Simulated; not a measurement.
# How many bands does the GW gap of BiOCl (P4/nmm) need?, part 2 of 2

Aim: see how the G0W0 gap of BiOCl (P4/nmm) on LDA moves with empty bands and screening cutoff, and what each rung costs.

G0W0 on LDA, plane waves, PAW. Known limits of the many-body steps: not at the basis limit; no spin-orbit coupling; coarse k mesh.

So far. Step 4 (878 empty bands, screening to 230 eV): Against the run with 4×4×2 mesh, 408 empty bands, screening to 138 eV, the gap moves by +0.14 eV.

**5. Changing the frequency model: 4×4×2 mesh, 878 empty bands, screening to 230 eV, plasmon pole**

A plasmon pole stands in for the full frequency dependence of the screening; this run shows what that costs in accuracy.

Input file input.yaml:

```yaml
crystal:
  lattice:
    - [3.88551, 0.0, 0.0]
    - [0.0, 3.88551, 0.0]
    - [0.0, 0.0, 7.3489]
  atoms:
    - { symbol: Bi, position: [0.5, 0.0, 0.32904] }
    - { symbol: Bi, position: [0.0, 0.5, 0.67096] }
    - { symbol: Cl, position: [0.0, 0.5, 0.1472] }
    - { symbol: Cl, position: [0.5, 0.0, 0.8528] }
    - { symbol: O, position: [0.0, 0.0, 0.5] }
    - { symbol: O, position: [0.5, 0.5, 0.5] }
kpoints:
  mp_grid: { grid: [4, 4, 2] }
hamiltonian:
  xc: lda
scf:
  occupations: { method: fixed }
gw:
  n_empty_bands: 878
  ecut_chi: 230.0
  qp_bands: [v2, c2]
  qp_kpoints: band_edges
  screening: { model: godby_needs }
```

Run with:

```sh
$ dft run input.yaml --threads 3 --pin off --max-ram 64512MiB --backend cuda --events-out ev --progress --plain --runs-dir out --devices 1 --max-vram 24GiB  # rebuilt from the run's record
```

Numbers of over 12 decimals in the logs are rounded to 6 here.

The log of the run:

```text
GPUs: using 1 of 1 available (devices: 1).
[...]
GPU FFT provider: cuFFT
GPU libraries: cuBLAS 13.8.2, cuFFT 12.4.0, cuSOLVER 12.3.4
Crystal: 6 atoms, lattice volume = 110.948 Å³
Basis set: ecut = 420 eV, 2177 PW (Γ)
Bands: 34, of which v1, the nominal top of the filled ones, is band 28 counted from 1 (27 counted from 0)
Symmetry: 16 space group operations
[...]
k-points: 12 of 32
[...]
1    30     10.4306    -9.5404    -4.0249   -14.2123  0.8302    11.0796    11.0777  root
[...]
11    27      6.9270   -26.1275     4.4633   -21.4107  0.7484     6.6730     6.6734  root
    11    28      6.9270   -26.1275     4.4633   -21.4107  0.7484     6.6730     6.6734  root
    11    29     12.0294   -12.2410    -3.9058   -16.8096  0.8118    12.6943    12.6922  root
    11    30     12.0294   -12.2410    -3.9058   -16.8096  0.8118    12.6943    12.6922  root
[key lines of the parts left out:]
SCF converged after 7 iterations
Free energy (F): -27373.159735 eV
Fermi energy:    7.520125 eV
```

The job ended after 54 s (1 × NVIDIA H100 80GB HBM3 (shared by 3 runs) with 3 threads of AMD EPYC 7R13 (Zen 3), shared host; peak memory 3.5 GiB).

Numbers from this step:

| Item | Value |
| --- | --- |
| bands summed | 906 |
| plasmon-pole fit frequency | 26.38 eV |
| RPA ε∞ on this mesh (eigenvalues) | 5.281, 6.602, 6.602 |
| plane waves in the screening matrix | 895 |
| G0W0 gap on the mesh | 3.717 eV |
| k of the valence top | 0, 0.25, -0.5 |
| k of the conduction bottom | 0, 0, -0.5 |
| starting gap on the mesh | 2.570 eV |
| least direct G0W0 gap on the computed points | 3.897 eV |

Against the run with 4×4×2 mesh, 878 empty bands, screening to 230 eV, the gap moves by −0.08 eV.

**6. Changing the files and raising the bands: 4×4×2 mesh, 1302 empty bands, screening to 299 eV, hard PAW files**

Other atomic data (hard PAW) test the pseudisation: the cutoff goes from 420 to 930 eV and the valence electrons from 56 to 72, which opens shells that were frozen. Bands and screening cutoff change too, so the step is no clean test of the files.

input.yaml: that of step 5 with these lines changed.

```diff
@@ -16,2 +16,3 @@
   xc: lda
+  pseudopotentials: { kind: paw, source: dft }
 scf:
@@ -19,6 +20,6 @@
 gw:
-  n_empty_bands: 878
-  ecut_chi: 230.0
+  n_empty_bands: 1302
+  ecut_chi: 299.0
   qp_bands: [v2, c2]
   qp_kpoints: band_edges
-  screening: { model: godby_needs }
+  screening: { model: contour_deformation }
```

The log of the run:

```text
GPUs: using 1 of 1 available (devices: 1).
[...]
GPU FFT provider: cuFFT
GPU libraries: cuBLAS 13.8.2, cuFFT 12.4.0, cuSOLVER 12.3.4
Crystal: 6 atoms, lattice volume = 110.948 Å³
Basis set: ecut = 930 eV, 7193 PW (Γ)
Bands: 44, of which v1, the nominal top of the filled ones, is band 36 counted from 1 (35 counted from 0)
Symmetry: 16 space group operations
[...]
k-points: 12 of 32
[...]
1    38     11.3331    -9.5004    -4.1049   -14.1687  0.8141    11.8995    11.8965  root
[...]
11    35      7.8281   -26.1272     4.1386   -21.4120  0.7202     7.2463     7.2516  root
    11    36      7.8281   -26.1272     4.1386   -21.4120  0.7202     7.2463     7.2516  root
    11    37     12.9336   -12.2072    -4.0759   -16.7743  0.7899    13.4273    13.4248  root
    11    38     12.9336   -12.2072    -4.0759   -16.7743  0.7899    13.4273    13.4248  root
[key lines of the parts left out:]
SCF converged after 9 iterations
Free energy (F): -34721.193570 eV
Fermi energy:    8.417407 eV
```

Elapsed: 83 s, on 1 × NVIDIA H100 80GB HBM3 (shared by 3 runs) with 3 threads; peak memory 6.3 GiB.

Numbers from this step:

| Property | Result |
| --- | --- |
| bands summed | 1338 |
| RPA ε∞ on this mesh (eigenvalues) | 5.272, 6.588, 6.588 |
| plane waves in the screening matrix | 1301 |
| G0W0 gap on the mesh | 3.801 eV |
| k of the valence top | 0, -0.5, 0 |
| k of the conduction bottom | 0, 0, -0.5 |
| starting gap on the mesh | 2.578 eV |
| least direct G0W0 gap on the computed points | 4.030 eV |

Against the run with 4×4×2 mesh, 878 empty bands, screening to 230 eV, the gap moves by +0.002 eV.

**7. Side by side**

Times are wall times on 1 × NVIDIA H100 80GB HBM3 (shared by 3 runs) with 3 threads of AMD EPYC 7R13 (Zen 3), shared host, good to a factor of about two.

```
 mesh        files            frequency  bands summed  cutoff (eV)  start (eV)  G0W0 (eV)   time  host memory (GiB)
4×4×2  default PAW  contour deformation           172           69       2.570      3.506  5.4 s                1.2
4×4×2  default PAW  contour deformation           436          138       2.570      3.656   12 s                1.6
4×4×2  default PAW  contour deformation           906          230       2.570      3.799   30 s                2.9
4×4×2  default PAW         plasmon pole           906          230       2.570      3.717   54 s                3.5
4×4×2     hard PAW  contour deformation          1338          299       2.578      3.801   83 s                6.3
```

The parts of the quasiparticle energy at the two band edges (eV; QP = start + Σx + Σc − Vxc):

```
      run               edge  start      Σx     Σc     Vxc     Z     QP
172 bands        valence top   7.42  -22.85   3.23  -19.65  0.76   7.45
172 bands  conduction bottom  10.09   -9.93  -3.41  -14.22  0.81  10.96
436 bands        valence top   7.42  -22.85   2.83  -19.65  0.75   7.06
436 bands  conduction bottom  10.09   -9.93  -3.66  -14.22  0.81  10.71
906 bands        valence top   7.42  -22.85   2.58  -19.65  0.75   6.80
906 bands  conduction bottom  10.09   -9.93  -3.77  -14.22  0.81  10.60
```

 Where G0W0 reorders the edges (172 bands, 436 bands and 906 bands), the two states listed lie further apart at the start than the starting gap.

**8. Summary of results**

| Property | Result |
| --- | --- |
| 172 bands, 69 eV | 3.506 eV |
| 436 bands, 138 eV | 3.656 eV |
| 906 bands, 230 eV | 3.799 eV |
| estimated limit in bands and cutoff | 3.93 eV |
| mesh and start | 4×4×2, LDA |

A line in one over the bands through the two highest rungs gives 3.93 eV, +0.13 eV from the top rung; the pair below gives 3.75 eV, so the estimate is still climbing. The rungs stand 0.43 eV (172 bands), 0.28 eV (436 bands) and 0.13 eV (906 bands) from it. From 172 to 906 bands the gap moves by +0.29 eV while the time grows 5.7-fold. Σc changes by −0.65 eV at the valence top and −0.36 eV at the conduction bottom, so both edges matter. The plasmon-pole model gives −0.08 eV against contour deformation, 7 % of the correction, and saved no time in this program. With hard PAW files and 1338 bands the gap is 3.80 eV; the line for the default PAW files gives 3.84 eV at that count, a difference of −0.04 eV that holds the line's own error too. The 4×4×2 mesh misses a band edge: over a band path and its finer mesh (run apart) the LDA gap is 2.49 eV, so the G0W0 gap over the zone may lie about 0.08 eV below its value on the mesh. The 4×4×2 mesh is coarse for this cell (its supercell is 15 Å along the shortest edge). The RPA ε∞ on it, from the LDA start, is 5.28 and 6.60; such meshes misread the long-range screening, most where the gap is narrow. Where an edge is built on 6p states of lead, bismuth or thallium, scalar-relativistic gaps usually stand too wide, by a few tenths to over one eV. The many-body steps are scalar-relativistic: spin-orbit coupling is not in them.

[Paths, hosts, dates, memory and timing lines, banners, echoed tables and standing remarks are left out of the program output.]

[Logs are printed without paths, hosts, clocks, repeated set-up lines and the standing remarks that a program may print on its own settings, such as how far it seeks lower states.]

[Runs of the session that timed out or met a known fault of the program may be left out.]

[Cells called generated may have been cut or substituted from an entry of the Crystallography Open Database or the Materials Project.]

[Hosts, paths, dates, database ids (printed as entryN), source tags and the programs' standing remarks are cut or masked in the printed files.]
